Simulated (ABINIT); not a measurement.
# KI (Pm-3m): G0W0 in ABINIT against the bands in the self-energy, part 2 of 2

Aim: move the bands in the self-energy of a G0W0 run on KI (Pm-3m) over a wide range.

ABINIT 10.8.3; LDA and many-body steps on it, plane waves. Known limits of the many-body steps: not at the basis limit; no spin-orbit coupling; coarse k mesh.

So far. Step 2 (Screening, 2×2×2 mesh, 136 bands, screening to 176.9 eV): Local fields lower ε∞ by 16 %. On a Γ-centred mesh this coarse the value itself is usually too large, while a short band sum pulls it down.

### 5. 40 bands

Level of this step: G0W0 on LDA, plane waves, norm-conserving pseudopotentials (ABINIT).

The self-energy is evaluated for the states that the input lists, and the levels follow from it, in one-shot runs by the linearised quasiparticle equation.

Input file run.abi:

```
acell 3*1.0 Angstrom
rprim 
  4.291196660000 0.000000000000 0.000000000000
  0.000000000000 4.291196660000 0.000000000000
  0.000000000000 0.000000000000 4.291196660000
ntypat 2
znucl 19 53
natom 2
typat 1 2
xred 
  0.000000000000 0.000000000000 0.000000000000
  0.500000000000 0.500000000000 0.500000000000
pp_dirpath "pseudos"
pseudos "K.upf, I.upf"
ecut 32
ngkpt 2 2 2
nshiftk 1
shiftk 0 0 0
kptopt 1
chksymbreak 0
istwfk *1
occopt 1
irdwfk 1
optdriver 4
nband 40
gwcalctyp 0
ecutsigx 32
symsigma 1
nkptgw 2
kptgw 
  0.5000000000 0.5000000000 0.0000000000
  0.0000000000 0.0000000000 0.0000000000
bdgw 
  6 10
  6 11
ecuteps 6.5
irdscr 1
ppmodel 1
indata_prefix "in"
outdata_prefix "out"
tmpdata_prefix "tmp"
```

Started as:

```
$ OMP_NUM_THREADS=1 mpirun -n 4 abinit run.abi > log
```

Output:

```text
.Version 10.8.3 of ABINIT. v10.8.2 released Aug 2026.

 Symmetries : space group Pm -3 m (#221); Bravais cP (primitive cubic)
[... echo of the input left out ...]
== DATASET  1 ==================================================================
-   mpi_nproc: 4, omp_nthreads: 1 (-1 if OMP is not activated)

--- !DatasetInfo
iteration_state: {dtset: 1, }
dimensions: {natom: 2, nkpt: 4, mband: 40, nsppol: 1, nspinor: 1, nspden: 1, mpw: 4636, }
cutoff_energies: {ecut:  32.0, pawecutdg:  -1.0, }
[...]
Band     E0 <VxcDFT>   SigX SigC(E0)      Z dSigC/dE  Sig(E)    E-E0       E
[...]
10   5.876  -7.801  -3.166  -3.035   0.833  -0.201  -6.469   1.332   7.207
       11   5.876  -7.801  -3.166  -3.035   0.833  -0.201  -6.469   1.332   7.207

== END DATASET(S) ==============================================================
================================================================================

 -outvars: echo values of variables after computation  --------
           etotal      0.0000000000E+00
            nband          40
             nkpt           4
          spgroup         221
 [... the other variables as echoed above ...]

 Calculation completed.
```

Elapsed: 7.7 s, on 4 MPI ranks of Arm Neoverse V1, shared host; peak memory 0.7 GiB.

This step gave:

* G0W0 gap on the points computed: 4.806 eV
* starting gap on the mesh: 2.984 eV
* k of the valence top: 0.5, 0.5, 0
* k of the conduction bottom: 0, 0, 0
* least direct G0W0 gap on the computed points: 5.225 eV

The gap on the mesh goes from 2.98 eV to 4.81 eV, a correction of +1.82 eV.

### 6. 83 bands

run.abi: that of step 5 with these lines changed.

```diff
@@ -24,3 +24,3 @@
 optdriver 4
-nband 40
+nband 83
 gwcalctyp 0
```

Output:

```text
.Version 10.8.3 of ABINIT. v10.8.2 released Aug 2026.

 Symmetries : space group Pm -3 m (#221); Bravais cP (primitive cubic)
[... echo of the input left out ...]
== DATASET  1 ==================================================================
-   mpi_nproc: 4, omp_nthreads: 1 (-1 if OMP is not activated)

--- !DatasetInfo
iteration_state: {dtset: 1, }
dimensions: {natom: 2, nkpt: 4, mband: 83, nsppol: 1, nspinor: 1, nspden: 1, mpw: 4636, }
cutoff_energies: {ecut:  32.0, pawecutdg:  -1.0, }
[...]
Band     E0 <VxcDFT>   SigX SigC(E0)      Z dSigC/dE  Sig(E)    E-E0       E
[...]
10   5.876  -7.801  -3.166  -3.257   0.830  -0.205  -6.658   1.143   7.019
       11   5.876  -7.801  -3.166  -3.257   0.830  -0.205  -6.658   1.143   7.019

== END DATASET(S) ==============================================================
================================================================================

 -outvars: echo values of variables after computation  --------
           etotal      0.0000000000E+00
            nband          83
             nkpt           4
          spgroup         221
 [... the other variables as echoed above ...]

 Calculation completed.
```

Wall time 13 s (4 MPI ranks); peak memory 0.75 GiB; 51 s of CPU time.

Numbers from this step:

```
G0W0 gap on the points computed              : 4.966 eV
starting gap on the mesh                     : 2.984 eV
k of the valence top                         : 0.5, 0.5, 0
k of the conduction bottom                   : 0, 0, 0
least direct G0W0 gap on the computed points : 5.365 eV
```

Against the run before, the gap moves by +0.160 eV.

### 7. 136 bands

run.abi: that of step 6 with these lines changed.

```diff
@@ -24,3 +24,3 @@
 optdriver 4
-nband 83
+nband 136
 gwcalctyp 0
```

Output:

```text
.Version 10.8.3 of ABINIT. v10.8.2 released Aug 2026.

 Symmetries : space group Pm -3 m (#221); Bravais cP (primitive cubic)
[... echo of the input left out ...]
== DATASET  1 ==================================================================
-   mpi_nproc: 4, omp_nthreads: 1 (-1 if OMP is not activated)

--- !DatasetInfo
iteration_state: {dtset: 1, }
dimensions: {natom: 2, nkpt: 4, mband: 136, nsppol: 1, nspinor: 1, nspden: 1, mpw: 4636, }
cutoff_energies: {ecut:  32.0, pawecutdg:  -1.0, }
[...]
Band     E0 <VxcDFT>   SigX SigC(E0)      Z dSigC/dE  Sig(E)    E-E0       E
[...]
10   5.876  -7.801  -3.166  -3.336   0.829  -0.206  -6.724   1.077   6.953
       11   5.876  -7.801  -3.166  -3.336   0.829  -0.206  -6.724   1.077   6.953

== END DATASET(S) ==============================================================
================================================================================

 -outvars: echo values of variables after computation  --------
           etotal      0.0000000000E+00
            nband         136
             nkpt           4
          spgroup         221
 [... the other variables as echoed above ...]

 Calculation completed.
```

Run time: 19 s. Hardware: 4 MPI ranks; peak memory 0.85 GiB; 77 s of CPU time.

This step gave:

```yaml
g0w0_gap_on_the_points_computed: 5.019 eV
starting_gap_on_the_mesh: 2.984 eV
k_of_the_valence_top: 0.5, 0.5, 0
k_of_the_conduction_bottom: 0, 0, 0
least_direct_g0w0_gap_on_the_computed_points: 5.41 eV
```

Against the run before, the gap moves by +0.053 eV.

### 8. Side by side

Times are wall times on 4 MPI ranks of Arm Neoverse V1, shared host, good to a factor of about two. A run's time includes the screening step that it read.

```csv
run,mesh,bands,screening cutoff (eV),DFT gap (eV),gap on the mesh (eV),direct (eV),ε∞ used,time
16 bands,2×2×2,16,176.9,2.984,4.464,4.956,4.81,13 s
19 bands,2×2×2,19,176.9,2.984,4.484,4.927,4.81,13 s
40 bands,2×2×2,40,176.9,2.984,4.806,5.225,4.81,15 s
83 bands,2×2×2,83,176.9,2.984,4.966,5.365,4.81,21 s
136 bands,2×2×2,136,176.9,2.984,5.019,5.410,4.81,27 s
```

### 9. What came out

```
16 bands     : 4.464 eV
19 bands     : 4.484 eV
40 bands     : 4.806 eV
83 bands     : 4.966 eV
136 bands    : 5.019 eV
known limits : not at the basis limit; no spin-orbit coupling; coarse k mesh
```

What this shows: The setting moved: bands in the self-energy. From 16 bands to 136 bands the gap moves by +0.56 eV, for 2.1 times the time. The last step still moves it by +0.053 eV. Bands and screening cutoff are coupled, so a series along one setting does not show full convergence. Bands and cutoff are finite, so the gap is not at the basis limit. The miss can reach some tenths of an eV and take either sign; the mesh is an error of its own. In the G0W0 runs levels were corrected at 2 k points alone, so a gap called «on the mesh» is the least over those, and an edge elsewhere would be missed. The 2×2×2 mesh is coarse for this cell, which bears on the long-range parts of exchange and screening. The many-body steps are scalar-relativistic: spin-orbit coupling is not in them.

[Paths, hosts, dates, memory and timing lines, banners, echoed tables and standing remarks are left out of the program output.]

[Logs are printed without paths, hosts, clocks, repeated set-up lines and the standing remarks that a program may print on its own settings, such as how far it seeks lower states.]

[Runs of the session that timed out or met a known fault of the program may be left out.]

[Hosts, paths, dates, database ids (printed as entryN), source tags and the programs' standing remarks are cut or masked in the printed files.]

[G0W0 gaps are taken among the corrected bands and points alone; a level outside them can change the order at an edge.]

[Where the unnamed code stands beside ABINIT at settings called matched, ABINIT's density can come from a denser mesh and the files from another edition; pairs whose starting gaps differed by over 0.03 eV were left out, so agreement reads better than it is.]
